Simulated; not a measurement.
# Charge state 0 of Cd_Zn in ZnS (F-43m), part 2 of 2

Aim: the structure, spin and electronic states of Cd_Zn in ZnS (F-43m) with charge 0. The model is a cell of 54 host atoms with 1 Zn taken out and 1 Cd put in.

Plane-wave PAW DFT, r2SCAN; relaxation and single points of a defect supercell.

So far: Starting point; Relaxing the atoms, r2SCAN.

### Step 3. Single point on the relaxed structure

Level of this step: plane-wave PAW DFT, r2SCAN; single point of a neutral defect supercell on the structure relaxed with r2SCAN; PAW set soft_1.

The relaxed structure is kept and the sampling changed to a 2×2×2 shifted mesh. This run also reports how far each state near the gap is spread.

The sampling is now a 2×2×2 shifted mesh.

File q0.point/input.yaml:

```yaml
crystal:
  checkpoint: "../q0.relax.run"
  host: checkpoint
basis:
  ecutwfc: 500
  xc_grid: 2
hamiltonian:
  xc: r2scan
  pseudopotentials: { kind: paw, paw: { folder: soft_1 } }
kpoints:
  mp_grid: { grid: [2, 2, 2], shift: [0.5, 0.5, 0.5] }
scf:
  occupations: { method: fermi_dirac, width: 0.01 }
  max_iter: 80
output:
  forces: true
  eigenvalues: true
  charged_corrections:
    epsilon: 6.09
    static_epsilon: 9.21
    defect_position: [0.666667, 0.333333, 0.666667]
  eigenstates: { localisation: true }
  populations: true
  band_densities: [{ bands: [v1, v1] }, { bands: [c1, c1] }]
  write_density: true
  write_potential: true
  volumetric_format: npy
checkpoint:
  read: "../q0.relax.run"
  write: "../q0.point.run"
  compress: false
  write_wavefunctions: false
  write_every: 100000
```

The run is started by

```console
$ dft run input.yaml --threads 4 --pin off --max-ram 15073MiB --backend cpu --events-out ev --progress --plain --runs-dir out
```

Numbers of over 12 decimals in the logs are rounded to 6 here.

What it wrote:

```text
[...]
crystal.checkpoint: the structure is that of <dir>, a `relax` run, at its step 6: its result, under r2scan at a charge of 0 e; 54 atoms read, 0 with a starting moment; crystal.structure_sha256 for this input is
[...]
Crystal: 54 atoms, lattice volume = 1057.178 Å³
Basis set: ecut = 500 eV, 26813 PW (Γ), exchange–correlation on 180×180×180 points (8 copies of the dense FFT grid, shifted against one another)
Bands: 301, of which v1, the nominal top of the filled ones, is band 247 counted from 1 (246 counted from 0)
Symmetry: 1 space group operations
[...]
k-points: 4 of 8 (time reversal used)
[...]
Stability of the state it starts from, as read at its close in the unpolarized treatment: not read negative (Ritz values of 1 − χ₀K, real part plus size of imaginary part, from 0.98 to 1.1, by its mixing steps under no symmetry)
[...]
SCF iter   8: F=-119245.209309 eV  HF=-119245.209309 eV  |F-HF|=1.02e-8  |Δ(HF+E_count)|=   8.67e-9  Δρ=1.88e-6  dr2=2.25e-8  dr2_τ=5.14e-10  ethr=1.95e-11  ⟨swp⟩=9.0  Hψ=8645  notcnv=0
SCF 1 converged in 8 iterations: F = -119245.209309 eV  dr2 = 2.25e-8
[...]
SCF converged after 8 iterations
Free energy (F): -119245.209309 eV
[...]
Internal energy: -119245.209309 eV  (E = F + TS)
E sigma→0 (E₀):  -119245.209309 eV
Fermi energy:    7.298014 eV
[...]
--- Forces (eV/Å), atoms counted from 1 ---
  atom   1  Zn     0.02469591     0.02718458     0.02784535
  atom   2  S     -0.03073177    -0.00638238    -0.02598160
  [... 2 atoms left out ...]
  atom   5  Zn     0.02791752     0.02650538     0.02612845
  [... 3 atoms left out ...]
  atom   9  Zn     0.03035932     0.01922147     0.02401415
  [... 1 atom left out ...]
  atom  11  Zn     0.02733969     0.02586396     0.02894459
  [... 10 atoms left out ...]
  atom  22  S      0.01623933     0.01518323     0.02618155
  [... 1 atom left out ...]
  atom  24  S     -0.04037710    -0.03589393    -0.03507307
  [... 3 atoms left out ...]
  atom  28  S     -0.04442976    -0.04668449    -0.04289117
  [... 11 atoms left out ...]
  atom  40  S     -0.03362044    -0.04467011    -0.04517753
  [... 2 atoms left out ...]
  atom  43  Zn     0.02597170     0.02624994     0.02221040
  [... 3 atoms left out ...]
  atom  47  Cd     0.03396635     0.03533058     0.03749134
  [... 5 atoms left out ...]
  atom  53  Zn     0.02522651     0.03133570     0.02880991
  [... 1 atom left out ...]
  max |Σ_I F_I| component: 3.07e-4 eV/Å
--- Band table (eV) ---
[...]
[... further k-points left out ...]
--- Löwdin populations: 54 sites ---
  site symbol       q [e]
     0     Zn     10.6753
     1      S      7.1359
  [... 2 atoms left out ...]
     4     Zn     10.6719
  [... 3 atoms left out ...]
     8     Zn     10.6719
  [... 1 atom left out ...]
    10     Zn     10.6716
  [... 10 atoms left out ...]
    21      S      7.1369
  [... 1 atom left out ...]
    23      S      7.1386
  [... 3 atoms left out ...]
    27      S      7.1386
  [... 11 atoms left out ...]
    39      S      7.1385
  [... 2 atoms left out ...]
    42     Zn     10.6717
  [... 3 atoms left out ...]
    46     Cd     18.6993
  [... 5 atoms left out ...]
    52     Zn     10.6717
  [... 1 atom left out ...]
  spilling = 0.010410 (of n_electrons = 494.000000)
--- Band densities, each state counted as filled ---
  window                                       electrons  max residual (eV)  cut levels
  bands: [v1, v1]                               2.000000             1.9e-9           1
  bands: [c1, c1]                               2.000000             2.4e-4           0
```

Elapsed: 2.9 min, on 4 threads of Arm Neoverse V2, shared host; peak memory 7.2 GiB.

Under r2SCAN at a 2×2×2 shifted mesh the largest force component on this structure is 0.05 eV/Å.

From eigenstates.tsv, first k-point; energies on the run's zero. The participation number counts the atoms that a state is spread over, of 54; bands count from 0.

```
spin  band  energy (eV)  occupation  participation  largest share on  share
both   241        5.087        2.00           34.6               S28   0.07
both   242        5.214        2.00           38.8               S22   0.07
both   243        5.290        2.00           39.9               S24   0.05
both   244        5.291        2.00           39.9               S28   0.06
both   245        5.708        2.00           40.0               S24   0.05
both   246        5.708        2.00           40.0               S28   0.05
both   247        8.881        0.00           53.1              Cd47   0.03
both   248        9.625        0.00           51.3               Zn1   0.03
both   249        9.771        0.00           50.8              Cd47   0.03
both   250        9.936        0.00           47.9              Zn21   0.05
both   251        9.957        0.00           51.0              Zn41   0.03
```

Under r2SCAN at the first k-point of a 2×2×2 shifted mesh, the highest filled state is spread over 40 of 54 atoms, and the lowest empty one, 3.17 eV above it, is spread over 53 of 54 atoms.

Valence electrons by atom (Löwdin), nearest atoms first, with the excess over far atoms of the same element, which can also hold differences between inequivalent host sites (the log counts sites from 0):

```
atom  distance from the centre (Å)  electrons  excess
Cd47                          0.03     18.699       -
 S40                          2.48      7.139   0.003
 S24                          2.48      7.139   0.003
 S28                          2.48      7.139   0.003
 S22                          2.51      7.137   0.002
Zn11                          3.83     10.672  -0.003
Zn43                          3.84     10.672  -0.003
 Zn5                          3.84     10.672  -0.003
```

Smooth density of the highest filled band in the ac plane at fractional y = 0.333, through the centre, with atoms of Zn and Cd within 0.45 Å of it.

Ten steps, logarithmic in the rise over the least value, from '0' (0.00 × 1e-2 Å⁻³) to '9' (4.02 × 1e-2 Å⁻³), each cell a mean:
```
86224542017852455420278424543104
33234665201432456653124324565310
00123566531011246776421113566542
20001356653100124677642001346654
31000134554210012455542100124554
11000012222100001233321000001222
40000001355100000245662001100245
96223211379831221135786413331258
87335542027852444212477624554215
34235665311432466531146534676520
10124677642012357764212334577653
31012466654200245676420012356765
42000134554210013455531000124555
32000012222100001233321000001333
40011001345200110013541000001245
96123321369841232114797212220258
97435553027862355420488424543115
34235665311432356642024324565310
01124677642001246765311113566642
20012456764200135676531001346654
31000135555310012456542000124554
21000012333210000233321000001222
30000001356300111013552000000235
85122210379841343213797212220148
```
Columns run along a (11.4 Å), rows up along c (11.4 Å). Atoms in or near the plane, at fractional coordinates: Zn at (0.00, 0.00), Zn at (0.00, 0.33), Zn at (0.00, 0.67), Zn at (0.33, 0.00), Zn at (0.33, 0.33), Zn at (0.33, 0.67), Zn at (0.67, 0.00), Zn at (0.67, 0.33), Cd at (0.67, 0.67).

Smooth density of the lowest empty band in the ac plane at fractional y = 0.333, through the centre, with atoms of Zn and Cd within 0.45 Å of it.

Ten steps, logarithmic in the rise over the least value, from '_' (0.21 × 1e-3 Å⁻³) to '@' (8.70 × 1e-3 Å⁻³), each cell a mean:
```
@@##**++==++**==++**%%%%####**++****++****%%%%****==++**++++**##
######++==##%%%%++++##%%%%##**==##%%##++++########==++%%%%##==**
**####**==##@@@@%%++**%%%%%%##==**%%%%##--**%%%%##**==##%%%%##==
==++**++==++##%%##++==**%%%%##**--++####====**##%%##**++**####++
==++++++++====++====++**##%%%%##**==------==**########**++==++==
**++++++++++++******####%%%%%%%%%%####**++**################**++
******++====++**##**####%%%%####%%%%%%**++**##%%########%%%%##**
@@**++==::..--++****@@%%##%%##****####**%%@@######**++++######%%
%%**==--..----::==++##%%####**------++++++%%%%++**==--====++**##
####**==::**##**====**######++++####**--++**####**--==####**++**
**####++==++##%%##++++**####****%%@@%%**--**%%%%##++--##@@%%##++
++******++==++****++==++**********%%%%**--==##%%%%##++==**%%##**
++**********++====--==++************++==--++**##%%%%##**++==++++
************####**************************####%%%%%%%%%%####****
######******######****######******##########%%%%%%####%%%%%%####
@@****++====++####**@@%%####**==++**##**##@@######******##%%##@@
%%**++==--==++==****##%%****++--======++++%%%%****++====++****##
****++--..**####++++**######++--**##**====++**##**==++####**==++
++****==__++##%%##++++######**==**##%%**----******==**%%@@@@##==
==++**++--__++####++==++**##**++==**##**==__--++++====**%%%%##++
==++++++++--....------==++******++====--::..--==++++======++++==
********++++++++====++**************++==--==++++++++++******++**
######**++++******==++**####******####**++++****++++++**########
@@####**++====******@@%%####**++++**######@@##****++====**####@@
```
Columns run along a (11.4 Å), rows up along c (11.4 Å). Atoms in or near the plane, at fractional coordinates: Zn at (0.00, 0.00), Zn at (0.00, 0.33), Zn at (0.00, 0.67), Zn at (0.33, 0.00), Zn at (0.33, 0.33), Zn at (0.33, 0.67), Zn at (0.67, 0.00), Zn at (0.67, 0.33), Cd at (0.67, 0.67).

Electrostatic potential energy in the ac plane at fractional y = 0.333, through the centre, with atoms of Zn and Cd within 0.45 Å of it. With pseudopotentials it is smooth inside the atoms' cores, unlike the true potential.

Ten even steps from '_' (-58 eV) to '@' (10 eV), each cell a mean:
```
__..==%%@@@@@@@@%%++..__::**@@@@@@@@@@%%==..__--##@@@@@@@@@@**::
++==**%%@@%%####%%%%##++++##@@@@%%##%%@@%%**++++%%@@%%%%##%%@@##
@@@@@@@@@@%%##**##%%@@@@@@@@@@@@%%####%%@@@@@@@@@@@@@@%%**##%%@@
@@@@@@@@@@@@@@%%%%%%@@@@@@@@@@@@@@@@%%%%@@@@@@@@@@@@@@@@%%##%%@@
@@@@@@@@@@@@@@@@@@@@@@@@@@@@@@@@@@@@@@@@@@@@@@@@@@@@@@@@@@@@@@@@
%%@@@@@@@@@@@@@@%%##%%@@@@@@@@@@@@@@%%####%%@@@@@@@@@@@@@@%%####
==##@@@@@@@@@@%%++::::++%%@@@@@@@@@@##**++++**%%@@@@@@@@@@##==::
__::**@@@@@@@@@@++..____==%%@@@@@@@@##++====++**%%@@@@@@@@##--__
__..==%%@@@@@@@@%%==..__::**@@@@@@@@@@##++====++##@@@@@@@@@@**::
++++**%%@@%%##%%%%%%**++++##@@@@%%%%@@@@%%******##@@@@%%%%%%@@%%
@@@@@@@@@@%%##**##@@@@@@@@@@@@@@%%####%%@@@@%%%%%%@@@@%%####%%@@
@@@@@@@@@@@@%%%%%%%%@@@@@@@@@@@@@@%%%%%%@@@@@@@@@@@@@@@@%%%%%%@@
@@@@@@@@@@@@@@@@@@@@@@@@@@@@@@@@@@@@@@@@@@@@@@@@@@@@@@@@@@@@@@@@
@@@@@@@@@@@@@@@@%%##%%@@@@@@@@@@@@@@@@%%%%%%@@@@@@@@@@@@@@%%%%%%
==##@@@@@@@@@@%%**--::++%%@@@@@@@@@@%%++----**@@@@@@@@@@@@##==::
__::**@@@@@@@@@@**..____==%%@@@@@@@@%%==____..++@@@@@@@@@@##--__
____==%%@@@@@@@@%%++..__::**@@@@@@@@@@##--____--##@@@@@@@@@@**::
++==**%%@@%%####%%%%##++++##@@@@%%##%%%%%%**==++##@@%%####%%@@##
@@%%@@@@@@%%##**##@@@@@@@@@@@@@@%%##**%%@@@@%%%%@@@@@@##**##%%@@
@@@@@@@@@@@@@@%%%%%%@@@@@@@@@@@@@@%%%%%%@@@@@@@@@@@@@@@@%%##%%@@
@@@@@@@@@@@@@@@@@@@@@@@@@@@@@@@@@@@@@@@@@@@@@@@@@@@@@@@@@@@@@@@@
@@@@@@@@@@@@@@@@%%##%%@@@@@@@@@@@@@@@@%%##%%@@@@@@@@@@@@@@%%##%%
==##@@@@@@@@@@%%++::::++%%@@@@@@@@@@%%==::::**%%@@@@@@@@@@##--::
__::##@@@@@@@@@@**..____==%%@@@@@@@@%%==____..++%%@@@@@@@@##--__
```
Columns run along a (11.4 Å; values clipped at the 3rd and 97th percentile), rows up along c (11.4 Å). Atoms in or near the plane, at fractional coordinates: Zn at (0.00, 0.00), Zn at (0.00, 0.33), Zn at (0.00, 0.67), Zn at (0.33, 0.00), Zn at (0.33, 0.33), Zn at (0.33, 0.67), Zn at (0.67, 0.00), Zn at (0.67, 0.33), Cd at (0.67, 0.67).

From the caveats of place-levels on the r2SCAN run of this state at a 2×2×2 shifted mesh, each cut to its opening words:

- charge 0: its alignment with the host at atomic sites is doubtful: the mean over the far sites moves by +0.0521 eV from their farther parts to their nearer, more than [...]

### Step 4. Summary of results

| Quantity | Value |
| --- | --- |
| charge | 0 |
| total moment | none, the run has no spin polarisation |
| energy gained in the first finished relaxation of this state as set up | 1.14 eV, from the randomly displaced start |
| largest displacement from the ideal sites | 0.17 Å |
| neighbours of Cd47 | S 2.48, S 2.49, S 2.49, S 2.49, Zn 3.83, Zn 3.83, Zn 3.83, Zn 3.84, Zn 3.84, Zn 3.84, Zn 3.84, Zn 3.84, Zn 3.84, Zn 3.86 Å |
| move of Cd47 off its site | 0.03 Å |
| highest filled state at the first k-point | spread over 40 of 54 atoms |
| lowest empty state at the first k-point | 3.17 eV above it, spread over 53 of 54 atoms |

**Reading.** At charge 0 the cell relaxes by 1.14 eV from its start (a figure that depends in part on that start) in its first finished relaxation; after the last one (r2SCAN) atoms stand up to 0.17 Å from the ideal sites; at the first k-point the highest filled state is spread over 40 of 54 atoms and the lowest empty one lies 3.17 eV above it. place-levels (r2SCAN) holds charge 0 at 0 μB, and puts (+1/0) at 0.00 eV (with band filling) and (0/−1) at 2.71 eV (with band filling) above the valence top, with a gap of 2.70 eV. The energy fell by 1.142 eV from the randomly displaced start; against the sites as typed, S22 ends farthest off, by 0.17 Å, once the mean shift is taken out. What this leaves open: r2SCAN makes the gap too small and tends to spread out bound carriers; spin–orbit coupling, which can matter with heavy atoms, is left out.

[Logs are printed without paths, hosts, clocks, repeated set-up lines and the standing remarks that a program may print on its own settings, such as how far it seeks lower states.]

[Hosts, paths, dates, database ids (printed as entryN), source tags and the programs' standing remarks are cut or masked in the printed files.]

[A defect's name tells the site on which it was built; relaxed atoms can leave that site.]

[For some hosts the program warned that the k-mesh of the response run may be too coarse for force constants and the static dielectric constant; such warnings are not shown here.]
